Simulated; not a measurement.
# Charge state +2 of Sn_Zn in ZnS (F-43m), part 2 of 2

How does the lattice of ZnS (F-43m) respond to Sn_Zn at charge +2, and which states lie at the filling edge? The model is a cell of 54 host atoms with 1 Zn taken out and 1 Sn put in.

Plane-wave PAW DFT, r2SCAN; relaxation and single points of a defect supercell at fixed charge in a uniform background.

So far: Set-up; Relaxation, r2SCAN.

### Step 3. Single point on the relaxed structure

Level of this step: plane-wave PAW DFT, r2SCAN; single point of a charged defect supercell on the structure relaxed with r2SCAN; PAW set soft_1.

The relaxed structure is kept and the sampling changed to a 2×2×2 shifted mesh. This run also reports how far each state near the gap is spread.

The sampling is now a 2×2×2 shifted mesh.

Contents of qp2.point/input.yaml:

```yaml
crystal:
  checkpoint: "../qp2.relax.run"
  host: checkpoint
total_charge: 2
basis:
  ecutwfc: 500
  xc_grid: 2
hamiltonian:
  xc: r2scan
  pseudopotentials: { kind: paw, paw: { folder: soft_1 } }
kpoints:
  mp_grid: { grid: [2, 2, 2], shift: [0.5, 0.5, 0.5] }
scf:
  occupations: { method: fermi_dirac, width: 0.01 }
  max_iter: 100
output:
  forces: true
  eigenvalues: true
  charged_corrections:
    epsilon: 6.09
    static_epsilon: 9.21
    defect_position: [0.666667, 0.333333, 0.666667]
  eigenstates: { localisation: true }
  populations: true
  band_densities: [{ bands: [v1, v1] }, { bands: [c1, c1] }]
  write_density: true
  write_potential: true
  volumetric_format: npy
checkpoint:
  read: "../qp2.relax.run"
  write: "../qp2.point.run"
  compress: false
  write_wavefunctions: false
  write_every: 100000
```

Run with:

```bash
$ dft run input.yaml --threads 4 --pin off --max-ram 15073MiB --backend cpu --events-out ev --progress --plain --runs-dir out
```

Numbers of over 12 decimals in the logs are rounded to 6 here.

What it wrote:

```text
[...]
crystal.checkpoint: the structure is that of <dir>, a `relax` run, at its step 7: its result, under r2scan at a charge of 2 e; 54 atoms read, 0 with a starting moment; crystal.structure_sha256 for this input is
[...]
Crystal: 54 atoms, lattice volume = 1057.178 Å³
Basis set: ecut = 500 eV, 26813 PW (Γ), exchange–correlation on 180×180×180 points (8 copies of the dense FFT grid, shifted against one another)
Bands: 297, of which v1, the nominal top of the filled ones, is band 243 counted from 1 (242 counted from 0)
Symmetry: 1 space group operations
[...]
k-points: 4 of 8 (time reversal used)
[...]
SCF iter   8: F=-117028.250917 eV  HF=-117028.250917 eV  |F-HF|=2.21e-8  |Δ(HF+E_count)|=   4.66e-8  Δρ=2.38e-6  dr2=3.82e-8  dr2_τ=9.30e-10  ethr=2.06e-11  ⟨swp⟩=20.2  Hψ=12739  notcnv=0
SCF 1 converged in 8 iterations: F = -117028.250917 eV  dr2 = 3.82e-8
[...]
SCF converged after 8 iterations
Free energy (F): -117028.250917 eV
[...]
Internal energy: -117028.250917 eV  (E = F + TS)
E sigma→0 (E₀):  -117028.250917 eV
Fermi energy:    6.715861 eV
[...]
--- Forces (eV/Å), atoms counted from 1 ---
  atom   1  Zn     0.03033446     0.02176280     0.03187183
  atom   2  S     -0.03632295    -0.00690705    -0.03388241
  [... 2 atoms left out ...]
  atom   5  Zn     0.04216526     0.00518043     0.03125427
  [... 5 atoms left out ...]
  atom  11  Zn     0.02227421     0.02053879     0.02040679
  [... 10 atoms left out ...]
  atom  22  S     -0.03233383    -0.03543732    -0.02998132
  [... 1 atom left out ...]
  atom  24  S      0.02434063     0.02533100    -0.15497549
  [... 3 atoms left out ...]
  atom  28  S      0.01972865    -0.15526064     0.02012169
  [... 11 atoms left out ...]
  atom  40  S     -0.15562665     0.02284584     0.02288459
  [... 2 atoms left out ...]
  atom  43  Zn     0.01879698     0.02017141     0.02144746
  [... 3 atoms left out ...]
  atom  47  Sn     0.02151285     0.02002809     0.02029474
  [... 3 atoms left out ...]
  atom  51  Zn     0.03615800     0.04212176     0.00377217
  [... 1 atom left out ...]
  atom  53  Zn     0.02296976     0.02463967     0.02303738
  [... 1 atom left out ...]
  max |Σ_I F_I| component: 4.45e-4 eV/Å
--- Charged-cell corrections in eV (Makov–Payne, q = +2.000 e, ε = 6.090 of the electrons, 9.210 with the ions) ---
[...]
E_corr1          = +1.340772  (monopole, q²α_M/2εL)
  F Makov-Payne    = n/a  (the rows are of the electrons' constant alone; dft place-levels tells what screens the charge)
[...]
--- Band table (eV) ---
[...]
[... further k-points left out ...]
--- Löwdin populations: 54 sites ---
  site symbol       q [e]
     0     Zn     10.6652
     1      S      7.1101
  [... 2 atoms left out ...]
     4     Zn     10.6702
  [... 5 atoms left out ...]
    10     Zn     10.6691
  [... 10 atoms left out ...]
    21      S      6.7657
  [... 1 atom left out ...]
    23      S      6.7708
  [... 3 atoms left out ...]
    27      S      6.7708
  [... 11 atoms left out ...]
    39      S      6.7707
  [... 2 atoms left out ...]
    42     Zn     10.6692
  [... 3 atoms left out ...]
    46     Sn     13.0684
  [... 3 atoms left out ...]
    50     Zn     10.6702
  [... 1 atom left out ...]
    52     Zn     10.6691
  [... 1 atom left out ...]
  spilling = 0.010083 (of n_electrons = 486.000000)
--- Band densities, each state counted as filled ---
  window                                       electrons  max residual (eV)  cut levels
  bands: [v1, v1]                               2.000000             2.2e-9           1
  bands: [c1, c1]                               2.000000             2.2e-4           0
```

The job ended after 3.2 min (4 threads of Arm Neoverse V1, shared host; peak memory 7.2 GiB; 12 min of CPU time).

Reading the cycles: dr2 is the Hartree energy of the density residual (eV), the measure of convergence; HF is the Harris–Foulkes estimate of the energy, which meets the free energy F at convergence.

Under r2SCAN at a 2×2×2 shifted mesh the largest force component on this structure is 0.16 eV/Å, so it isn't at rest in these settings.

States next to the filling edge at the first k-point, on the run's own zero (eigenstates.tsv). The participation number counts the atoms that a state is spread over, of 54; bands count from 0.

```csv
spin,band,energy (eV),occupation,participation,largest share on,share
both,237,5.088,2.00,33.6,S26,0.04
both,238,5.221,2.00,34.9,S14,0.06
both,239,5.270,2.00,40.0,S14,0.04
both,240,5.270,2.00,40.0,S14,0.04
both,241,5.703,2.00,36.1,S18,0.05
both,242,5.703,2.00,36.0,S8,0.05
both,243,7.722,0.00,7.5,Sn47,0.26
both,244,9.073,0.00,51.6,Zn17,0.02
both,245,9.372,0.00,16.3,Sn47,0.19
both,246,9.403,0.00,12.0,Sn47,0.23
both,247,9.404,0.00,12.0,Sn47,0.23
```

Under r2SCAN at the first k-point of a 2×2×2 shifted mesh, the highest filled state is spread over 36 of 54 atoms, and the lowest empty one, 2.02 eV above it, is spread over 8 of 54 atoms.

Löwdin populations of the atoms near the centre, and their excess over far atoms of the same element, which can also hold differences between inequivalent host sites (the log counts sites from 0):

| atom | distance from the centre (Å) | electrons | excess |
| --- | --- | --- | --- |
| Sn47 | 0.02 | 13.068 | - |
| S40 | 2.41 | 6.771 | -0.341 |
| S28 | 2.41 | 6.771 | -0.341 |
| S24 | 2.41 | 6.771 | -0.341 |
| S22 | 2.43 | 6.766 | -0.346 |
| Zn11 | 3.90 | 10.669 | 0.003 |
| Zn53 | 3.90 | 10.669 | 0.003 |
| Zn43 | 3.90 | 10.669 | 0.003 |

Smooth density of the highest filled band in the ac plane at fractional y = 0.333, through the centre, with atoms of Zn and Sn within 0.45 Å of it.

Ten steps, logarithmic in the rise over the least value, from '_' (0.00 × 1e-2 Å⁻³) to '@' (3.87 × 1e-2 Å⁻³), each cell a mean:
```
%%##--::==++==--..::****--__::----::..____++##++::==++++--..__==
--==::::++**##**==....::::..::==++++--..____::::::==**##**++::__
..__..::==**####**==::______..--==++==--..____..::--++######++--
::..__..::==**####**==::______..--====--::________::==++####**==
--..____..::==++**++==::..______..::::::::..________..--==++++==
::..________..::::--::::..__________......____________..::::--::
==____________..::++++..__________________________________..--**
@@**....::::..__..**@@**..__......______......______________--##
##**--::--==--::__::##**::__..::--::..____....____..::....____::
::--::::==++++++--..::--::..::--====::..________..::------::..__
____....--++####**==::______..::======--..________..--==++++--..
..______::==**####**==::______..--======--..________::--==++==--
..________::==++**++==::..______..::----::..__________..::------
____________..--------::..__________......________________......
::____________..--++++::____....____..::::..____......____..::::
%%==....::::....--**@@%%==..----::....--**%%**::::----::....==##
%%##--::======::..::##%%**::==++++==::..==%%%%++::==++++--....++
::--::::==****++--....==--::==**##**++::____--::::==**##**++::__
..____::==**####**==......::--++####**==::..____::==**##%%##++--
::..__..::==******++--..____..--++****++==::..____::==**####**==
--..______::--==++==--::______..::--======::..______..--==++++==
....________..::::::::..__________..::::::....__________..::::::
--______..______::++++::____________..--++++..____....____::==++
@@++....::::..__::**@@**::__......____--**@@##--..::--::....++@@
```
Columns run along a (11.4 Å), rows up along c (11.4 Å). Atoms in or near the plane, at fractional coordinates: Zn at (0.00, 0.00), Zn at (0.00, 0.32), Zn at (0.00, 0.67), Zn at (0.32, 0.00), Zn at (0.33, 0.33), Zn at (0.32, 0.67), Zn at (0.67, 0.00), Zn at (0.67, 0.32), Sn at (0.67, 0.67).

Smooth density of the lowest empty band in the ac plane at fractional y = 0.333, through the centre, with atoms of Zn and Sn within 0.45 Å of it.

Ten even steps from '_' (-4.14 × 1e-2 Å⁻³) to '@' (8.68 × 1e-2 Å⁻³), each cell a mean:
```
----------------------------------------------------------------
----------------------------------==----------------------------
--------------------------------==****++==----------------------
----------------------------------++**++==----------------------
----------------------------------------------------------------
--------------------------------==++********++==----------------
--------------------------------==**@@@@**##@@##==--------------
==------------------==------------==##@@--__++%%**--------------
--------------------------------==--==****::--****----====------
--------------------------------++**++==++%%@@@@**--==****==----
----------------------------------++##++--==##%%**----**##==----
------------------------------------==++==----====----==++==----
----------------------------------------------------------------
----------------------------------------------------------------
----------------------------------------------------------------
----------------------------------------------------------------
----------------------------------------------------------------
----------------------------------------------------------------
----------------------------------------------------------------
----------------------------------------------------------------
----------------------------------------------------------------
----------------------------------------------------------------
----------------------------------------------------------------
------------------------------------------==--------------------
```
Columns run along a (11.4 Å), rows up along c (11.4 Å). Atoms in or near the plane, at fractional coordinates: Zn at (0.00, 0.00), Zn at (0.00, 0.32), Zn at (0.00, 0.67), Zn at (0.32, 0.00), Zn at (0.33, 0.33), Zn at (0.32, 0.67), Zn at (0.67, 0.00), Zn at (0.67, 0.32), Sn at (0.67, 0.67).

Valence density in the ac plane at fractional y = 0.333, through the centre, with atoms of Zn and Sn within 0.45 Å of it. It is the smooth field of the valence electrons, not physical close to the nuclei.

Ten steps, logarithmic in the rise over the least value, from '0' (0 e/Å³) to '9' (30 e/Å³), each cell a mean:
```
87311111247741111111377521111126
33211222212321112221123211222212
10001122211000012222100001122221
00000112211000001122100000012221
00000011111000000111110000001111
10000001221000000012211000000122
52100001365310000024553100000146
97310001389731000024776410000148
87311111247741111112577521111125
23211222212321112221234421122211
00001122211000012222111111122221
00000112211000001222100000012221
00000001111000000111100000001111
00000001111000000011110000000111
31000001245310000012442000000134
96200001269841000013797310000148
97411111137852111112598521111136
44311222212332112221234321222212
11111122211110112222111111122221
00000112211000001222110000012221
00000001111000000111110000001111
10000001121000000011210000000111
42000001366310000013564100000245
96200001379731000013798410000158
```
Columns run along a (11.4 Å), rows up along c (11.4 Å). Atoms in or near the plane, at fractional coordinates: Zn at (0.00, 0.00), Zn at (0.00, 0.32), Zn at (0.00, 0.67), Zn at (0.32, 0.00), Zn at (0.33, 0.33), Zn at (0.32, 0.67), Zn at (0.67, 0.00), Zn at (0.67, 0.32), Sn at (0.67, 0.67).

From the caveats of place-levels on the r2SCAN run of this state at a 2×2×2 shifted mesh, each cut to its opening words:

- charge +2: its alignment with the host at atomic sites is doubtful: the mean over the far sites moves by -0.0949 eV from their farther parts to their nearer, more than [...]

### Step 4. What came out

| Item | Value |
| --- | --- |
| charge | +2 |
| total moment | none, the run has no spin polarisation |
| energy gained in the first finished relaxation of this state as set up | 1.27 eV, from the randomly displaced start |
| largest displacement from the ideal sites | 0.13 Å |
| neighbours of Sn47 | S 2.41, S 2.41, S 2.41, S 2.41, Zn 3.90, Zn 3.90, Zn 3.90, Zn 3.90, Zn 3.90, Zn 3.90, Zn 3.90, Zn 3.90, Zn 3.91, Zn 3.91 Å |
| correction by place-levels, image charge and alignment (r2SCAN) | 1.13 eV |
| move of Sn47 off its site | 0.02 Å |
| highest filled state at the first k-point | spread over 36 of 54 atoms |
| lowest empty state at the first k-point | 2.02 eV above it, spread over 8 of 54 atoms |

What this shows: At charge +2 the cell relaxes by 1.27 eV from its start (a figure that depends in part on that start) in its first finished relaxation; after the last one (r2SCAN) atoms stand up to 0.13 Å from the ideal sites; at the first k-point the highest filled state is spread over 36 of 54 atoms and the lowest empty one lies 2.02 eV above it. place-levels (r2SCAN) holds charge +2 at 0 μB, and puts (+2/+1) at 1.15 eV above the valence top, with a gap of 2.70 eV. The energy fell by 1.273 eV from the randomly displaced start; against the sites as typed, Zn45 ends farthest off, by 0.13 Å, once the mean shift is taken out. Against a neutral run at the same places, place-levels reads the difference in charge as narrow (1.02 Å where it is widest against the cell, wide from 1.62 Å); the carrier so read can be that of either run. Limits: r2SCAN makes the gap too small and tends to spread out bound carriers; spin–orbit coupling, which can matter with heavy atoms, is left out; force components of up to 0.16 eV/Å remain in a run at the final settings.

[Logs are printed without paths, hosts, clocks, repeated set-up lines and the standing remarks that a program may print on its own settings, such as how far it seeks lower states.]

[Hosts, paths, dates, database ids (printed as entryN), source tags and the programs' standing remarks are cut or masked in the printed files.]

[A defect's name tells the site on which it was built; relaxed atoms can leave that site.]

[For some hosts the program warned that the k-mesh of the response run may be too coarse for force constants and the static dielectric constant; such warnings are not shown here.]
